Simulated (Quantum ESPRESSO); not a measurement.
# GaP under biaxial strain, [110] free

How do the gap, the valleys and the masses of GaP change in a film strained to its substrate, grown along [110]? The cell was relaxed beforehand at this level; its volume lies 3.2 % over that of the starting entry.

Method: DFT PBE, spin-orbit coupling, plane waves, PseudoDojo fully relativistic norm-conserving pseudopotentials, table fr-pbe-0.4-standard, in Quantum ESPRESSO 7.5.

### 1. Starting point

It takes space group F-43m (No. 216, cubic). Conventional cell: a = 5.508 Å, b = 5.508 Å, c = 5.508 Å, α = 90.00°, β = 90.00°, γ = 90.00°. Nearest to Ga lie 4 P at 2.38 Å. Nearest to P lie 4 Ga at 2.38 Å. Farther neighbours are not listed.

### 2. Ground state

The ground state of the cell from which the strained cells are made.

scf.in reads:

```
&control
   calculation = 'scf'
   prefix = 'x'
   outdir = './tmp'
   pseudo_dir = './pseudo'
   tprnfor = .true.
   tstress = .true.
/
&system
   ibrav = 0
   nat = 2
   ntyp = 2
   ecutwfc = 80.0
   occupations = 'fixed'
   nbnd = 22
   noncolin = .true.
   lspinorb = .true.
/
&electrons
   conv_thr = 1.0d-12
   mixing_beta = 0.7
   electron_maxstep = 100
/
ATOMIC_SPECIES
 Ga     69.7230  Ga.upf
 P      30.9738  P.upf
CELL_PARAMETERS angstrom
     0.000000000    2.753942360    2.753942360
     2.753942360    0.000000000    2.753942360
     2.753942360    2.753942360    0.000000000
ATOMIC_POSITIONS crystal
 Ga     0.000000000   0.000000000   0.000000000
 P      0.750000000   0.750000000   0.750000000
K_POINTS automatic
 6 6 6 0 0 0
```

Run with:

```bash
> OMP_NUM_THREADS=1 mpirun -n 4 pw.x -nk 4 -in scf.in > scf.out
```

Output:

```text
Program PWSCF v.7.5

     This program is part of the open-source Quantum ESPRESSO suite
     for quantum simulation of materials; please cite
         "P. Giannozzi et al., J. Phys.:Condens. Matter 21 395502 (2009);
         "P. Giannozzi et al., J. Phys.:Condens. Matter 29 465901 (2017);
         "P. Giannozzi et al., J. Chem. Phys. 152 154105 (2020);
     in publications or presentations arising from this work. More details at

     Message from routine setup:
[...]
Total force =     0.000000     Total SCF correction =     0.000000

     Computing stress (Cartesian axis) and pressure

          total   stress  (Ry/bohr**3)                   (kbar)     P=        0.41
[...]
0.00000000   0.00000278  -0.00000000            0.00        0.41       -0.00
  -0.00000000  -0.00000000   0.00000278           -0.00       -0.00        0.41

     Writing all to output data dir ./tmp/x.save/ :
     XML data file, charge density, pseudopotentials, collected wavefunctions

   JOB DONE.
[key lines of the parts left out:]
!    total energy              =    -166.83288093 Ry
convergence has been achieved in  12 iterations
```

Elapsed: 21 s, on 4 MPI ranks of Arm Neoverse V1, shared host; peak memory 0.14 GiB; 85 s of CPU time.

This step gave:

```yaml
free_energy: -2269.8770 eV
energy_per_atom: -1134.9385 eV
volume_per_atom: 20.89 Å³
pressure: 0.04100 GPa
gap_on_the_ground_state_mesh: 1.533 eV
```

At this level the gap is 1.53 eV on the k-mesh of the self-consistent run, which can miss the band edges.

### 3. Cell, strain +0 %

The unstrained member of the series.

relax.in reads:

```
&control
   calculation = 'relax'
   prefix = 'x'
   outdir = './tmp'
   pseudo_dir = './pseudo'
   tprnfor = .true.
   tstress = .true.
   forc_conv_thr = 1.5d-04
   etot_conv_thr = 1.0d-06
   nstep = 40
/
&system
   ibrav = 0
   nat = 2
   ntyp = 2
   ecutwfc = 80.0
   occupations = 'smearing'
   smearing = 'gaussian'
   degauss = 0.001
   noncolin = .true.
   lspinorb = .true.
/
&electrons
   conv_thr = 1.0d-10
   mixing_beta = 0.7
   electron_maxstep = 100
/
&ions
/
ATOMIC_SPECIES
 Ga     69.7230  Ga.upf
 P      30.9738  P.upf
CELL_PARAMETERS angstrom
     0.000385552    2.754327912    2.753942360
     2.754327912    0.000385552    2.753942360
     2.754713464    2.754713464    0.000000000
ATOMIC_POSITIONS crystal
 Ga     0.000000000   0.000000000   0.000000000
 P      0.750000000   0.750000000   0.750000000
K_POINTS automatic
 6 6 6 0 0 0
```

Run with:

```bash
> OMP_NUM_THREADS=1 mpirun -n 4 pw.x -nk 4 -in relax.in > relax.out
```

Output:

```text
[banner, memory and clock lines left out]
Program PWSCF v.7.5

     Message from routine setup:
     using ibrav=0 with symmetry is DISCOURAGED, use correct ibrav instead

     G-vector sticks info

     bravais-lattice index     =            0
     lattice parameter (alat)  =       7.3604  a.u.
     unit-cell volume          =     281.9764 (a.u.)^3
     number of atoms/cell      =            2
     number of atomic types    =            2
[...]
Gradient error          =      7.3E-05 Ry/Bohr

     bfgs converged in   1 scf cycles and   0 bfgs steps
     (criteria: energy <  1.0E-06 Ry, force <  1.5E-04 Ry/Bohr)

     End of BFGS Geometry Optimization

     Final energy             =    -166.8328811834 Ry
Begin final coordinates

ATOMIC_POSITIONS (crystal)
Ga               0.0000000000        0.0000000000        0.0000000000
P                0.7500000000        0.7500000000        0.7500000000
End final coordinates

     XML data file, charge density, pseudopotentials, collected wavefunctions
[key lines of the parts left out:]
!    total energy              =    -166.83288118 Ry
the Fermi energy is     8.1804 ev
convergence has been achieved in   9 iterations
```

Wall time 55 s (4 MPI ranks); peak memory 0.16 GiB; 3.7 min of CPU time.

No atom moved by 0.005 Å in the relaxation.

The pressure is 0.02 GPa.

### 4. Band edges, strain +0 %

The curvature is taken from levels at small steps around each extremum, in 13 directions and at two step lengths.

bands.in reads:

```
&control
  verbosity = 'high'
   calculation = 'bands'
   prefix = 'x'
   outdir = './tmp'
   pseudo_dir = './pseudo'
/
&system
  nbnd = 34
   ibrav = 0
   nat = 2
   ntyp = 2
   ecutwfc = 80.0
   occupations = 'smearing'
   smearing = 'gaussian'
   degauss = 0.001
   noncolin = .true.
   lspinorb = .true.
/
&electrons
  diago_full_acc = .true.
  diago_thr_init = 1.0d-9
   conv_thr = 1.0d-10
   mixing_beta = 0.7
   electron_maxstep = 100
/
ATOMIC_SPECIES
 Ga     69.7230  Ga.upf
 P      30.9738  P.upf
CELL_PARAMETERS angstrom
     0.000385552    2.754327912    2.753942360
     2.754327912    0.000385552    2.753942360
     2.754713464    2.754713464    0.000000000
ATOMIC_POSITIONS crystal
 Ga     0.000000000   0.000000000   0.000000000
 P      0.750000000   0.750000000   0.750000000
K_POINTS crystal
 212
   0.000000000  0.000000000  0.000000000 1
   0.000000491  0.003506919  0.003507410 1
   0.003506919  0.000000491  0.003507410 1
   0.003506428  0.003506428  0.000000000 1
   0.002480113  0.002480113  0.004960227 1
  -0.002479419  0.002479419  0.000000000 1
   0.002479766  0.004959186  0.002480113 1
  -0.002479072  0.000000347  0.002480113 1
      [... 204 more points cut here ...]
```

Run with:

```bash
> OMP_NUM_THREADS=1 mpirun -n 4 pw.x -nk 4 -in bands.in > bands.out
```

Output:

```text
[banner, memory and clock lines left out]
Program PWSCF v.7.5

     Atomic positions and unit cell read from directory:
     ./tmp/x.save/

     Message from routine setup:
     using ibrav=0 with symmetry is DISCOURAGED, use correct ibrav instead

     G-vector sticks info

     bravais-lattice index     =            0
     lattice parameter (alat)  =       7.3604  a.u.
     unit-cell volume          =     281.9764 (a.u.)^3
     number of atoms/cell      =            2
     number of atomic types    =            2
     number of electrons       =        18.00
[...]
k = 0.0050 0.0000 0.0000 (  3479 PWs)   bands (ev):

[...]
19.5470  19.5470

          k = 0.0000 0.0050 0.0000 (  3479 PWs)   bands (ev):

[...]
19.5470  19.5470

          k = 0.0000-0.0000 0.0050 (  3479 PWs)   bands (ev):

[...]
19.5469  19.5469

     [... levels at further points cut ...]
          k = 0.0107-0.0107-0.0107 (  3463 PWs)   bands (ev):

[...]
7.2352   7.2357   8.8035   8.8036  10.9980  10.9981  11.1625  11.1625
    11.1643  11.1644  15.9018  15.9018  16.8792  16.8804  16.8819  16.8832
    19.5449  19.5450

     XML data file, pseudopotentials, collected wavefunctions
```

Elapsed: 3.5 min, on 4 MPI ranks; peak memory 0.08 GiB; 14 min of CPU time.

Principal masses from central differences at 0.008 and 0.03 1/Å; none where several bands meet, where no mass tensor could be fitted or where the gap at the point is too small for a parabola; 0.04 and 0.08 1/Å away from Γ, extrapolated to zero step, since the plane-wave count jumps with k. Band extrema:

```
      band       point  k1    k2    k3  valleys in the zone  degeneracy  E - E_VBM (eV)  direct gap there (eV)  m1 (m_e)  m2 (m_e)  m3 (m_e)  DOS mass of one valley (m_e)  conductivity mass (m_e)  non-parabolicity (1/eV)
conduction           Γ   0     0     0                    1           2            1.53                   1.53    0.0991    0.0992    0.0994                        0.0992                   0.0992                     0.85
conduction  (0,-0.5,0)   0  -0.5     0                    2           2           1.544                  2.611     0.133     0.134      1.79                         0.317                    0.193                        -
conduction  (0,0,-0.5)   0     0  -0.5                    2           2           1.546                  2.612     0.134     0.134      1.79                         0.317                    0.193                        -
   valence           Γ   0     0     0                    1           4               0                   1.53         -         -         -                             -                        -                        -
```

The gap is 1.530 eV.

### 5. Cell, strain -0.5 %

The strain in the plane is imposed. The free axis is adjusted in a few runs until its stress vanishes, with the ions relaxed where symmetry leaves them free; the last run is shown.

The cell differs from the one that the last finished run ended in (a 3.895 → 3.883 Å, b 3.895 → 3.883 Å, c 3.896 → 3.906 Å).

Edit relax.in of step 3 so:

```diff
@@ -33,5 +33,5 @@
 CELL_PARAMETERS angstrom
-     0.000385552    2.754327912    2.753942360
-     2.754327912    0.000385552    2.753942360
-     2.754713464    2.754713464    0.000000000
+     0.011015769    2.751188418    2.740172648
+     2.751188418    0.011015769    2.740172648
+     2.762204187    2.762204187    0.000000000
 ATOMIC_POSITIONS crystal
```

Run with:

```bash
> OMP_NUM_THREADS=1 mpirun -n 4 pw.x -nk 4 -in relax.in > relax.out
```

Output:

```text
[banner, memory and clock lines left out]
Program PWSCF v.7.5

     Message from routine setup:
     using ibrav=0 with symmetry is DISCOURAGED, use correct ibrav instead

     G-vector sticks info

     bravais-lattice index     =            0
     lattice parameter (alat)  =       7.3378  a.u.
     unit-cell volume          =     279.9228 (a.u.)^3
     number of atoms/cell      =            2
     number of atomic types    =            2
[...]
bfgs converged in   4 scf cycles and   3 bfgs steps
     (criteria: energy <  1.0E-06 Ry, force <  1.5E-04 Ry/Bohr)

     End of BFGS Geometry Optimization

     Final energy             =    -166.8327883789 Ry

     File ./tmp/x.bfgs deleted, as requested
Begin final coordinates

ATOMIC_POSITIONS (crystal)
Ga              -0.0005310489       -0.0005310489        0.0005310489
P                0.7505310489        0.7505310489        0.7494689511
End final coordinates

     XML data file, charge density, pseudopotentials, collected wavefunctions
[key lines of the parts left out:]
!    total energy              =    -166.83278838 Ry
the Fermi energy is     8.3045 ev
convergence has been achieved in   4 iterations
```

It took 2.3 min on 4 MPI ranks; peak memory 0.16 GiB.

Hardly anything moved in the relaxation; the energy changed by under 0.2 meV an atom.

With a free strain of +0.30 %, built into this cell, the stress on the free axis is gone.

### 6. Band edges, strain -0.5 %

bands.in reads:

```
&control
  verbosity = 'high'
   calculation = 'bands'
   prefix = 'x'
   outdir = './tmp'
   pseudo_dir = './pseudo'
/
&system
  nbnd = 34
   ibrav = 0
   nat = 2
   ntyp = 2
   ecutwfc = 80.0
   occupations = 'smearing'
   smearing = 'gaussian'
   degauss = 0.001
   noncolin = .true.
   lspinorb = .true.
/
&electrons
  diago_full_acc = .true.
  diago_thr_init = 1.0d-9
   conv_thr = 1.0d-10
   mixing_beta = 0.7
   electron_maxstep = 100
/
ATOMIC_SPECIES
 Ga     69.7230  Ga.upf
 P      30.9738  P.upf
CELL_PARAMETERS angstrom
     0.011015769    2.751188418    2.740172648
     2.751188418    0.011015769    2.740172648
     2.762204187    2.762204187    0.000000000
ATOMIC_POSITIONS crystal
 Ga    -0.000531049  -0.000531049   0.000531049
 P      0.750531049   0.750531049   0.749468951
K_POINTS crystal
 212
   0.000000000  0.000000000  0.000000000 1
   0.000014026  0.003502922  0.003516948 1
   0.003502922  0.000014026  0.003516948 1
   0.003488896  0.003488896  0.000000000 1
   0.002486857  0.002486857  0.004973715 1
  -0.002467022  0.002467022  0.000000000 1
   0.002476940  0.004943962  0.002486857 1
  -0.002457104  0.000009918  0.002486857 1
      [... 204 more points cut here ...]
```

Run with:

```bash
> OMP_NUM_THREADS=1 mpirun -n 4 pw.x -nk 4 -in bands.in > bands.out
```

Output:

```text
[banner, memory and clock lines left out]
Program PWSCF v.7.5

     Atomic positions and unit cell read from directory:
     ./tmp/x.save/

     Message from routine setup:
     using ibrav=0 with symmetry is DISCOURAGED, use correct ibrav instead

     G-vector sticks info

     bravais-lattice index     =            0
     lattice parameter (alat)  =       7.3378  a.u.
     unit-cell volume          =     279.9228 (a.u.)^3
     number of atoms/cell      =            2
     number of atomic types    =            2
     number of electrons       =        18.00
[...]
k = 0.0049 0.0000-0.0000 (  3409 PWs)   bands (ev):

[...]
19.6331  19.6336

          k = 0.0000 0.0049-0.0000 (  3409 PWs)   bands (ev):

[...]
19.6331  19.6336

          k = 0.0000-0.0000 0.0049 (  3409 PWs)   bands (ev):

[...]
19.6328  19.6328

     [... levels at further points cut ...]
          k = 0.0107-0.0107-0.0107 (  3415 PWs)   bands (ev):

[...]
7.3346   7.3358   8.9522   8.9525  11.0836  11.0841  11.2343  11.2344
    11.2872  11.2876  16.0272  16.0272  16.9491  16.9504  17.0184  17.0198
    19.6440  19.6460

     XML data file, pseudopotentials, collected wavefunctions
```

Elapsed: 3.7 min, on 4 MPI ranks; peak memory 0.1 GiB.

Principal masses from central differences at 0.008 and 0.03 1/Å; none where several bands meet, where no mass tensor could be fitted or where the gap at the point is too small for a parabola; 0.04 and 0.08 1/Å away from Γ, extrapolated to zero step, since the plane-wave count jumps with k; none for the valence maximum, since another band lies close below it and the curvature changes within a few kT or between the two step lengths. Band extrema:

```
      band      point  k1   k2   k3  valleys in the zone  degeneracy  E - E_VBM (eV)  direct gap there (eV)  m1 (m_e)  m2 (m_e)  m3 (m_e)  DOS mass of one valley (m_e)  conductivity mass (m_e)  non-parabolicity (1/eV)
conduction          Γ   0    0    0                    1           2            1.57                   1.57    0.0987     0.102     0.106                         0.102                    0.102                     0.83
conduction  (0,0.5,0)   0  0.5    0                    2           2           1.509                  2.614     0.131     0.136      1.78                         0.317                    0.193                        -
conduction  (0,0,0.5)   0    0  0.5                    2           2           1.588                  2.663     0.134     0.135      1.81                          0.32                    0.194                        -
   valence          Γ   0    0    0                    1           2               0                   1.57         -         -         -                             -                        -                        -
```

The gap is 1.509 eV, -21 meV against the first member of the series.

### 7. Cell, strain +0.5 %

The cell differs from the one that the last finished run ended in (a 3.883 → 3.907 Å, b 3.883 → 3.907 Å, c 3.906 → 3.886 Å, α 59.8 → 60.2°, β 59.8 → 60.2°, γ 59.9 → 60.1°).

Edit relax.in of step 5 so:

```diff
@@ -33,5 +33,5 @@
 CELL_PARAMETERS angstrom
-     0.011015769    2.751188418    2.740172648
-     2.751188418    0.011015769    2.740172648
-     2.762204187    2.762204187    0.000000000
+    -0.009923372    2.757788699    2.767712072
+     2.757788699   -0.009923372    2.767712072
+     2.747865327    2.747865327    0.000000000
 ATOMIC_POSITIONS crystal
```

Run with:

```bash
> OMP_NUM_THREADS=1 mpirun -n 4 pw.x -nk 4 -in relax.in > relax.out
```

Output:

```text
[banner, memory and clock lines left out]
Program PWSCF v.7.5

     Message from routine setup:
     using ibrav=0 with symmetry is DISCOURAGED, use correct ibrav instead

     G-vector sticks info

     bravais-lattice index     =            0
     lattice parameter (alat)  =       7.3834  a.u.
     unit-cell volume          =     284.0952 (a.u.)^3
     number of atoms/cell      =            2
     number of atomic types    =            2
[...]
bfgs converged in   4 scf cycles and   3 bfgs steps
     (criteria: energy <  1.0E-06 Ry, force <  1.5E-04 Ry/Bohr)

     End of BFGS Geometry Optimization

     Final energy             =    -166.8328092044 Ry

     File ./tmp/x.bfgs deleted, as requested
Begin final coordinates

ATOMIC_POSITIONS (crystal)
Ga               0.0004490578        0.0004490578       -0.0004490578
P                0.7495509422        0.7495509422        0.7504490578
End final coordinates

     XML data file, charge density, pseudopotentials, collected wavefunctions
[key lines of the parts left out:]
!    total energy              =    -166.83280920 Ry
the Fermi energy is     8.0574 ev
convergence has been achieved in   4 iterations
```

It took 2.2 min on 4 MPI ranks; peak memory 0.16 GiB.

No atom moved by 0.005 Å in the relaxation.

With a free strain of -0.22 %, built into this cell, the stress on the free axis is gone.

[end of part 1 of 4]

[Launcher and loader lines and one remark on files are left out of these logs.]

[Logs are printed without paths, hosts, clocks, repeated set-up lines and the standing remarks that a program may print on its own settings, such as how far it seeks lower states.]

[Hosts, paths, dates, database ids (printed as entryN), source tags and the programs' standing remarks are cut or masked in the printed files.]
